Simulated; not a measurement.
# Bands by layer and vacuum level of the (111) face of rock-salt YN (slab Y5N6), part 2 of 3

How far below the vacuum do the levels of the (111) face of rock-salt YN (slab Y5N6) lie, and where along the normal do they sit?

DFT, PBE, plane-wave PAW, default files, scalar-relativistic.

So far, gap on the k-mesh (eV): step 2 (the crystal that the slab is cut from) 0.179.

### 4. Bands by layer

This is the main run. States are solved along the surface zone's path and weighed by where they lie along the normal, since photoemission sees the top layers.

Input file input.yaml:

```yaml
crystal:
  lattice:
    - [3.4485597718, 0.0, 0.0]
    - [1.7242798859, 2.9865403689, 0.0]
    - [0.0, 0.0, 27.0786863142]
  atoms:
    - { symbol: "N", position: [0.6666666667, 0.6666666667, 0.7465683137], spin: 0.3 }
    - { symbol: "Y", position: [0.3333333333, 0.3333333333, 0.7111917734] }
    - { symbol: "N", position: [0.0, 0.0, 0.6531067027], spin: 0.3 }
    - { symbol: "Y", position: [0.6666666667, 0.6666666667, 0.603983525] }
    - { symbol: "N", position: [0.3333333333, 0.3333333333, 0.551991763], spin: 0.3 }
    - { symbol: "Y", position: [0.0, 1.0, 0.5] }
    - { symbol: "N", position: [0.6666666667, 0.6666666667, 0.448008237], spin: 0.3 }
    - { symbol: "Y", position: [0.3333333333, 0.3333333333, 0.396016475] }
    - { symbol: "N", position: [0.0, 0.0, 0.3468932973], spin: 0.3 }
    - { symbol: "Y", position: [0.6666666667, 0.6666666667, 0.2888082266] }
    - { symbol: "N", position: [0.3333333333, 0.3333333333, 0.2534316863], spin: 0.3 }
magnetization:
  spin_polarized: true
kpoints:
  mp_grid: { grid: [12, 12, 1] }
scf:
  occupations: { method: fermi_dirac, width: 0.05 }
  n_extra_bands: 11
hamiltonian:
  xc: pbe
  pseudopotentials: { kind: paw }
output:
  forces: true
  write_potential: true
  volumetric_format: []
  dos:
    projected: true
    de: 0.05
    e_range: [-30, 12]
    method: { smearing: { sigma: 0.15, scheme: gaussian } }
  eigenstates:
    kpoints:
      - [-0.33333333, 0.33333333, 0.0]
      - [-0.375, 0.3125, 0.0]
      - [-0.41666667, 0.29166667, 0.0]
      - [-0.45833333, 0.27083333, 0.0]
      - [0.5, 0.25, 0.0]
      - [0.45833333, 0.22916667, 0.0]
      # [... 30 more points ...]
      - [-0.375, 0.25, 0.0]
      - [-0.35416667, 0.29166667, 0.0]
    e_range: [-8.0, 4.0]
    unfold:
      supercell_matrix: [[1, 0, 0], [0, 1, 0], [0, 0, 1]]
      layers:
        axis: 3
        edges: [0.105714, 0.317851, 0.43558, 0.56442, 0.682148, 0.894285]
```

Command:

```console
$ dft run input.yaml --threads 4 --pin off --max-ram 14336MiB --backend cpu --events-out ev --progress --plain --runs-dir out
```

Numbers of over 12 decimals in the logs are rounded to 6 here.

Log:

```text
[...]
Crystal: 11 atoms, lattice volume = 278.891 Å³
Basis set: ecut = 420 eV, 5431 PW (Γ), exchange–correlation on 48×48×384 points (8 copies of the dense FFT grid, shifted against one another)
Bands: 54, of which v1, the nominal top of the filled ones, is band 43 counted from 1 (42 counted from 0)
Symmetry: 12 space group operations
[...]
k-points: 19 of 144
[...]
Starting moments: Σ|m| = 1.8 μB on 6 of 11 sites
[...]
SCF iter   1: F=—  HF=-21537.179206 eV  |F-HF|=—  |Δ(HF+E_count)|=         —  Δρ=4.10e-2 (↑4.10e-2 ↓3.09e-2)  dr2=1.60e1  dr2_m=1.00e0  M=2.972 μB ∫|m|=3.103 μB  β_m=0.30  ethr=3.10e-3  ⟨swp⟩=8.4  Hψ=9376  notcnv=0  defer=14
[...]
SCF iter  12: F=-21558.319714 eV  HF=-21558.319714 eV  |F-HF|=3.16e-8  |Δ(HF+E_count)|=   8.34e-8  Δρ=2.00e-6 (↑1.90e-6 ↓2.00e-6)  dr2=4.58e-8  dr2_m=1.47e-9  M=2.968 μB ∫|m|=3.129 μB  ethr=7.57e-11  ⟨swp⟩=23.8  Hψ=18356  notcnv=0
SCF 1 converged in 12 iterations: F = -21558.319714 eV  dr2 = 4.58e-8
[...]
SCF converged after 12 iterations
Magnetization: 2.9675 μB (43.9838 up, 41.0162 down)
Absolute magnetization: 3.1283 μB (∫|ρ↑−ρ↓|, with the PAW one-centre terms)
[...]
Per-site moments (μB) at R_I (Å): [(0.905619, 0.911416), (0.018953, 0.911416), (0.268521, 0.987728), (0.0018348, 0.987728), (0.073157, 1.005881), (0.000809545, 1.005881), (0.073157, 1.005881), (0.0018348, 0.987728), (0.268521, 0.987728), (0.018953, 0.911416), (0.905619, 0.911416)]
Free energy (F): -21558.319714 eV
[...]
Internal energy: -21558.252215 eV  (E = F + TS)
E sigma→0 (E₀):  -21558.285965 eV
Entropy (-TS):   -0.067500 eV (-6.136 meV/atom)
Fermi energy:    3.429792 eV
[...]
--- Forces (eV/Å), atoms counted from 1 ---
  atom   1  N     -0.00000000    -0.00000000     0.00077066
  atom   2  Y      0.00000000     0.00000000    -0.00020861
  atom   3  N     -0.00000000    -0.00000000     0.00190891
  atom   4  Y      0.00000000     0.00000000     0.44075893
  atom   5  N      0.00000000    -0.00000000    -0.28943190
  atom   6  Y     -0.00000000     0.00000000     0.00000000
  atom   7  N      0.00000000     0.00000000     0.28943190
  atom   8  Y     -0.00000000    -0.00000000    -0.44075893
  atom   9  N      0.00000000     0.00000000    -0.00190891
  atom  10  Y      0.00000000    -0.00000000     0.00020861
  atom  11  N     -0.00000000     0.00000000    -0.00077066
  max |Σ_I F_I| component: 4.16e-17 eV/Å
--- Band table (eV; the first three rows and the last of 38) ---
  k-point 0 ↑: bands = [... 39 lower, 2.9320, 2.9320, 3.1784, 3.4283, 3.4283, 6.9329, 7.0531, 7.0531, ... 7 higher]
  k-point 1 ↑: bands = [... 39 lower, 2.6939, 2.8833, 3.0632, 3.3156, 3.3233, 6.6637, 7.0573, 7.2140, ... 7 higher]
  k-point 2 ↑: bands = [... 39 lower, 2.3678, 2.7671, 2.8863, 3.0930, 3.1298, 6.0293, 7.0056, 7.3018, ... 7 higher]
  k-point 18 ↓: bands = [... 39 lower, 2.4283, 3.4333, 3.4333, 3.7858, 3.7858, 7.5088, 7.5088, 7.5268, ... 7 higher]
```

Elapsed: 32 s, on 4 threads of Arm Neoverse V1, shared host; peak memory 1 GiB.

This step gave:

- zero of energy: Fermi level
- share of occupied states in no projected shell: 0.0032 of the occupied states in the window
- DOS at the Fermi level: 7.696 states/eV/cell

A(k,E), total, spin up over k along the path and E. Zero: Fermi level.

Ten even steps from '0' (0.0 eV⁻¹) to '9' (11.2 eV⁻¹), each cell a mean:
```
001211111222111001000000001000
000012221000000100011100110000
000000000000000001000000000000
000000000000000000110000010000
000000000000000000001111100000
000000000000000000000000000000
000000000011221000000000000000
000000122344444332222222211000
334445554443233434444333333333
665566654433333444556667677666
888865566544444566667776789998
555555544556665554443333333455
333334443222222223332211112233
000100011221112221112211122100
000000000001111000000111110000
000000000000000000000000000000
000000000000000000000000000000
000000000000000000000000000000
000000000000000000000000000000
000000000000000000000000000000
000000000000000000000000000000
000000000000000000000000000000
```
Columns: k along the path (Å⁻¹) from 0 to 2.87; rows upwards: E (eV) from -7.7 to 3.49.

A(k,E), total, spin dn over k along the path and E. Zero: Fermi level.

Ten even steps from '0' (0.0 eV⁻¹) to '9' (9.7 eV⁻¹), each cell a mean:
```
002221112222121101100000011000
000011221000000110001111100100
000000000000000001000000001000
000000000000000000111000110000
000000000000000000000111100000
111100000111111100000000111111
444444444455655444444555554444
211122233444344444444433321112
332234555544444444444444444333
999999877655555666666665678899
556653355566666655445666666765
543345432222222223443222222245
222222232211111122222211112222
000000000111111110011111111100
000000000000000000000011100000
000000000000000000000000000000
000000000000000000000000000000
000000000000000000000000000000
000000000000000000000000000000
000000000000000000000000000000
000000000000000000000000000000
000000000000000000000000000000
```
Columns: k along the path (Å⁻¹) from 0 to 2.87; rows upwards: E (eV) from -7.7 to 3.49.

A(k,E), top over k along the path and E. Zero: Fermi level.

Ten even steps from '_' (0.01 eV⁻¹) to '@' (2.87 eV⁻¹), each cell a mean:
```
____________________________________________________________
____________________________________________________________
____________________________________________________________
____________________________________________________________
____________________________________________________________
............______________________________..................
****####****++====----------------====++****############****
----::::------======================++++==========----------
%%%%####**********++++++++++++++++******++++++++++++**####%%
@@%%%%%%%%%%%%######**********##########%%@@@@@@@@@@@@@@%%@@
######**++++++**####################********++++++**########
======++**####******############**++++==------------------==
........::::----------------------------::::::::::::::......
________________......................................______
____________________________________________________________
____________________________________________________________
____________________________________________________________
____________________________________________________________
____________________________________________________________
____________________________________________________________
____________________________________________________________
____________________________________________________________
```
Columns: k along the path (Å⁻¹) from 0 to 2.87; rows upwards: E (eV) from -7.7 to 3.49.

A(k,E), middle over k along the path and E. Zero: Fermi level.

Ten even steps from '_' (0.01 eV⁻¹) to '@' (5.72 eV⁻¹), each cell a mean:
```
__..--==--::..::::======------..________________________..__
______..::------::..__________....____________________..____
________________________________..::..______________..______
____________________________________..::..______....________
________________________________________..........__________
____________________________________________________________
__________________..::------::....__________________________
______________..::----------------::::::::------::..________
........::----========------====--------------------::......
########%%%%%%**++++==--==--====++++++++++======++**##**####
####%%%%##++==++****++++++++++******++++**##########@@@@%%##
++====------==--::::::::::::::::::--==--------------::--==++
====----======--::..............::------::............--====
____......______..::..........::........::::......::::::____
______________________......______________....::....________
____________________________________________________________
____________________________________________________________
____________________________________________________________
____________________________________________________________
____________________________________________________________
____________________________________________________________
____________________________________________________________
```
Columns: k along the path (Å⁻¹) from 0 to 2.87; rows upwards: E (eV) from -7.7 to 3.49.

Peaks of A(k,E) at the labelled points: for each region the eleven nearest the zero at most, each over 6 % of that point's highest, and the highest may be left out; weight and spread sum the levels within three half widths or 0.3 eV, so near peaks share levels. Peaks of the spectral function, the first 40 of 66 rows:

| point | weight on | E (eV) | A (1/eV) | weight near the peak | rms spread of levels (eV) |
| --- | --- | --- | --- | --- | --- |
| K | total | -2.6 | 13.79 | 8 | 0.104 |
| K | total | -2.1 | 12.46 | 10 | 0.258 |
| K | total | -1.54 | 24.02 | 16 | 0.184 |
| K | total | -1.04 | 13.69 | 10 | 0.195 |
| K | total | 0 | 5.516 | 4 | 0.176 |
| K | total | 0.34 | 5.31 | 4 | 0.176 |
| K | top | -2.06 | 2.483 | 1.591 | 0.186 |
| K | top | -1.84 | 2.145 | 2.328 | 0.263 |
| K | top | -1.46 | 2.49 | 1.9 | 0.247 |
| K | top | -1.02 | 4.4 | 2.653 | 0.167 |
| K | top | 0.02 | 2.38 | 1.799 | 0.176 |
| K | top | 0.34 | 2.239 | 1.799 | 0.176 |
| K | middle | -2.64 | 6.104 | 3.218 | 0.064 |
| K | middle | -1.58 | 8.599 | 5.294 | 0.142 |
| Γ | total | -3.62 | 3.897 | 3 | 0.202 |
| Γ | total | -3.3 | 3.568 | 2 | 0.152 |
| Γ | total | -2.74 | 6.224 | 6 | 0.205 |
| Γ | total | -2.3 | 11.34 | 11 | 0.266 |
| Γ | total | -1.86 | 13.57 | 10 | 0.19 |
| Γ | total | -1.3 | 11.24 | 8 | 0.245 |
| Γ | total | -0.84 | 7.982 | 8 | 0.288 |
| Γ | total | -0.48 | 7.853 | 6 | 0.239 |
| Γ | total | 0 | 11.92 | 9 | 0.203 |
| Γ | top | -3.3 | 0.766 | 0.293 | 0.095 |
| Γ | top | -2.74 | 1.437 | 1.644 | 0.196 |
| Γ | top | -2.32 | 2.91 | 2.243 | 0.272 |
| Γ | top | -1.86 | 2.569 | 2.013 | 0.216 |
| Γ | top | -1.32 | 2.294 | 1.662 | 0.243 |
| Γ | top | -0.84 | 1.632 | 1.366 | 0.244 |
| Γ | top | -0.5 | 1.051 | 1.01 | 0.266 |
| Γ | top | -0.2 | 1.395 | 1.178 | 0.223 |
| Γ | top | 0 | 1.527 | 1.19 | 0.205 |
| Γ | middle | -3.62 | 1.356 | 0.835 | 0.131 |
| Γ | middle | -2.74 | 1.036 | 0.665 | 0.201 |
| Γ | middle | -1.88 | 4.058 | 2.542 | 0.117 |
| Γ | middle | -1.3 | 2.891 | 1.614 | 0.189 |
| Γ | middle | -0.82 | 2.282 | 1.938 | 0.268 |
| Γ | middle | -0.48 | 1.613 | 1.419 | 0.247 |
| Γ | middle | 0 | 3.001 | 2.266 | 0.204 |
| Γ | middle | 0.28 | 2.202 | 1.865 | 0.157 |

The DOS has structure finer than the step of the table below, so its rows give means over 1 eV, whole bins alone (the curve runs from -23.3 to 4.83 eV). Peaks (eV: height): total -20.5: 30.8, -11.8: 9.81, -1.6: 17.9, 0.0: 8.08; N 2p -1.6: 12.8, 0.0: 6.87; Y 4d -11.9: 1.60, -1.6: 4.25, 3.2: 2.38, 4.3: 4.28; N 2s -11.8: 7.05, -10.7: 3.28; Y 5s -20.9: 0.290, -12.0: 0.647, -10.8: 0.231, -2.7: 0.583.

* holds the states left over by the projection beside any projected weight of its own. DOS against E, zero at the Fermi level; means over each step; values in states/eV/cell:

| E (eV) | total | N 2p | Y 4d | N 2s | Y 5s | Y 5p* | Y 4p |
| --- | --- | --- | --- | --- | --- | --- | --- |
| -22 | 0.0481 | 4.1e-4 | 8.6e-4 | 0.00263 | 5.2e-4 | 0 | 0.0437 |
| -21 | 15.0 | 0.304 | 0.261 | 0.372 | 0.179 | 0 | 13.9 |
| -20 | 15.0 | 0.255 | 0.0899 | 0.0646 | 0.0328 | 0 | 14.5 |
| -19 | 2.2e-4 | 0 | 0 | 0 | 0 | 0 | 2.1e-4 |
| -18 | 0 | 0 | 0 | 0 | 0 | 0 | 0 |
| -17 | 0 | 0 | 0 | 0 | 0 | 0 | 0 |
| -16 | 0 | 0 | 0 | 0 | 0 | 0 | 0 |
| -15 | 0 | 0 | 0 | 0 | 0 | 0 | 0 |
| -14 | 0 | 0 | 0 | 0 | 0 | 0 | 0 |
| -13 | 0.638 | 0.00140 | 0.0707 | 0.419 | 0.121 | 0.0246 | 0 |
| -12 | 7.62 | 0.00925 | 1.21 | 5.41 | 0.539 | 0.455 | 0 |
| -11 | 3.53 | 0.00605 | 0.412 | 2.70 | 0.161 | 0.253 | 0 |
| -10 | 0.217 | 3.4e-4 | 0.0263 | 0.169 | 0.00401 | 0.0175 | 0 |
| -9 | 0 | 0 | 0 | 0 | 0 | 0 | 0 |
| -8 | 0 | 0 | 0 | 0 | 0 | 0 | 0 |
| -7 | 0 | 0 | 0 | 0 | 0 | 0 | 0 |
| -6 | 0 | 0 | 0 | 0 | 0 | 0 | 0 |
| -5 | 0 | 0 | 0 | 0 | 0 | 0 | 0 |
| -4 | 0.453 | 0.242 | 0.156 | 0.00486 | 0.0457 | 0.00378 | 0 |
| -3 | 5.19 | 3.22 | 1.37 | 0.0616 | 0.455 | 0.0862 | 0 |
| -2 | 13.1 | 9.17 | 3.20 | 0.0923 | 0.315 | 0.326 | 0 |
| -1 | 12.1 | 9.12 | 2.41 | 0.0673 | 0.0749 | 0.380 | 0 |
| 0 | 5.11 | 4.33 | 0.540 | 0.0433 | 0.0447 | 0.147 | 0 |
| 1 | 0.266 | 0.117 | 0.142 | 0.00193 | 0.00116 | 0.00490 | 0 |
| 2 | 1.01 | 0.228 | 0.754 | 0.00324 | 0.00253 | 0.0181 | 0 |
| 3 | 2.28 | 0.437 | 1.76 | 0.0155 | 0.0198 | 0.0526 | 0 |
| 4 | 4.08 | 0.679 | 3.15 | 0.0453 | 0.0793 | 0.119 | 0 |

Sums over each group's atoms; a table of it gives point samples, which can step over narrow peaks. DOS of the group against E, zero at the Fermi level; 7 of 15 lines; values in states/eV:

| E (eV) | other layers: N 2p | other layers: N 2s | other layers: Y 4d | layer 1: N 2p | layer 3: N 2p | layer 2: Y 4d | middle: Y 4d |
| --- | --- | --- | --- | --- | --- | --- | --- |
| -22 | 0 | 0 | 0 | 0 | 0 | 0 | 0 |
| -21 | 0.303 | 0.352 | 0.213 | 0.0415 | 0.0582 | 0.0479 | 0.101 |
| -20 | 0.160 | 0.0125 | 0.0422 | 0.126 | 0.0261 | 0.0203 | 0.00173 |
| -19 | 0 | 0 | 0 | 0 | 0 | 0 | 0 |
| -18 | 0 | 0 | 0 | 0 | 0 | 0 | 0 |
| -17 | 0 | 0 | 0 | 0 | 0 | 0 | 0 |
| -16 | 0 | 0 | 0 | 0 | 0 | 0 | 0 |
| -15 | 0 | 0 | 0 | 0 | 0 | 0 | 0 |
| -14 | 0 | 0 | 0 | 0 | 0 | 0 | 0 |
| -13 | 4.5e-4 | 0.103 | 0.00306 | 3.2e-4 | 7.3e-5 | 0.00221 | 2.6e-4 |
| -12 | 0.00639 | 4.31 | 0.834 | 0.00137 | 0.00178 | 0.185 | 0.389 |
| -11 | 0.00220 | 0.709 | 0.0928 | 0.00128 | 7.5e-4 | 0.0770 | 0.00277 |
| -10 | 0 | 3.0e-5 | 3.7e-6 | 0 | 0 | 2.7e-6 | 0 |
| -9 | 0 | 0 | 0 | 0 | 0 | 0 | 0 |
| -8 | 0 | 0 | 0 | 0 | 0 | 0 | 0 |
| -7 | 0 | 0 | 0 | 0 | 0 | 0 | 0 |
| -6 | 0 | 0 | 0 | 0 | 0 | 0 | 0 |
| -5 | 0 | 0 | 0 | 0 | 0 | 0 | 0 |
| -4 | 0.0512 | 6.1e-4 | 0.0255 | 0.00303 | 0.0103 | 0.00356 | 0.0146 |
| -3 | 2.47 | 0.0424 | 0.964 | 0.351 | 0.661 | 0.261 | 0.336 |
| -2 | 6.67 | 0.0656 | 2.14 | 1.43 | 1.68 | 0.665 | 0.767 |
| -1 | 5.88 | 0.0461 | 1.49 | 2.14 | 1.51 | 0.649 | 0.384 |
| 0 | 3.31 | 0.0326 | 0.446 | 2.08 | 0.739 | 0.230 | 0.0566 |
| 1 | 0.00542 | 1.7e-4 | 0.0171 | 0.00117 | 0.00279 | 5.3e-4 | 0.0171 |
| 2 | 0.118 | 0.00220 | 0.340 | 0.0146 | 0.0365 | 0.0139 | 0.330 |
| 3 | 0.362 | 0.0133 | 1.25 | 0.0652 | 0.0703 | 0.107 | 0.444 |
| 4 | 0.572 | 0.0375 | 2.15 | 0.110 | 0.0938 | 0.525 | 0.803 |

Simulated valence spectra by photon energy, shown to 13 eV, since a deeper line would dwarf them at some energies; the 100 % can be that line's tail at the edge; this run's widths, added to any smearing of the DOS itself: Gaussian 0.35 eV, Lorentzian 0.05 eV plus 0.08 an eV of depth. Table of intensity by binding energy, zero at the Fermi level; values in % of the maximum within 13 eV:

| binding energy (eV) | 21.2 eV | 100 eV | 1486.7 eV | 2150 eV | 5950 eV |
| --- | --- | --- | --- | --- | --- |
| -1 | 0.955 | 1.17 | 2.00 | 2.16 | 2.43 |
| 0 | 20.6 | 27.6 | 8.58 | 7.59 | 5.92 |
| 1 | 81.0 | 90.3 | 41.6 | 34.5 | 20.2 |
| 2 | 80.2 | 78.4 | 51.3 | 43.6 | 29.2 |
| 3 | 30.2 | 28.0 | 25.8 | 23.7 | 22.5 |
| 4 | 3.98 | 3.75 | 6.09 | 6.13 | 6.48 |
| 5 | 0.856 | 1.33 | 3.86 | 4.24 | 4.96 |
| 6 | 0.426 | 1.13 | 4.21 | 4.69 | 5.56 |
| 7 | 0.261 | 1.31 | 5.08 | 5.66 | 6.67 |
| 8 | 0.178 | 1.91 | 6.69 | 7.35 | 8.52 |
| 9 | 0.132 | 3.66 | 10.2 | 11.0 | 12.3 |
| 10 | 0.122 | 12.1 | 23.9 | 24.5 | 25.5 |
| 11 | - | 35.3 | 67.1 | 67.2 | 67.1 |
| 12 | - | 44.7 | 95.7 | 95.8 | 96.2 |

Maxima picked by a test of local sharpness, so broad peaks and shoulders can be missing; peaks within 0.45 eV of a curve's cut are left out. Valence peaks, by row:

| photon energy (eV) | binding energy (eV) | height (% of the maximum within 13 eV) | main shell | its share (%) |
| --- | --- | --- | --- | --- |
| 21.2 | 1.5 | 100 | N 2p | 73.5 |
| 100 | 20.45 | 17.46 | Y 4p | 75.85 |
| 100 | 11.8 | 46.27 | N 2s | 98.03 |
| 100 | 1.3 | 100 | N 2p | 96.45 |
| 1487 | 20.5 | 692.5 | Y 4p | 99.19 |
| 1487 | 11.8 | 100 | N 2s | 80.2 |
| 1487 | 1.6 | 59.79 | Y 4d | 76.63 |
| 2150 | 20.5 | 830.3 | Y 4p | 99.35 |
| 2150 | 11.8 | 100 | N 2s | 79.2 |
| 2150 | 1.6 | 49.9 | Y 4d | 74.82 |
| 5950 | 20.5 | 1072 | Y 4p | 99.48 |
| 5950 | 11.8 | 100 | N 2s | 75.23 |
| 5950 | 1.8 | 29.96 | Y 4d | 52.19 |

(Part 2 of 3 ends here.)

[Logs are printed without paths, hosts, clocks, repeated set-up lines and the standing remarks that a program may print on its own settings, such as how far it seeks lower states.]

[Hosts, paths, dates, database ids (printed as entryN), source tags and the programs' standing remarks are cut or masked in the printed files.]

[Maps of the electrostatic potential energy from the program leave out the sawtooth potential of an applied field or a dipole correction, so their vacuum need not be flat; work functions include it.]
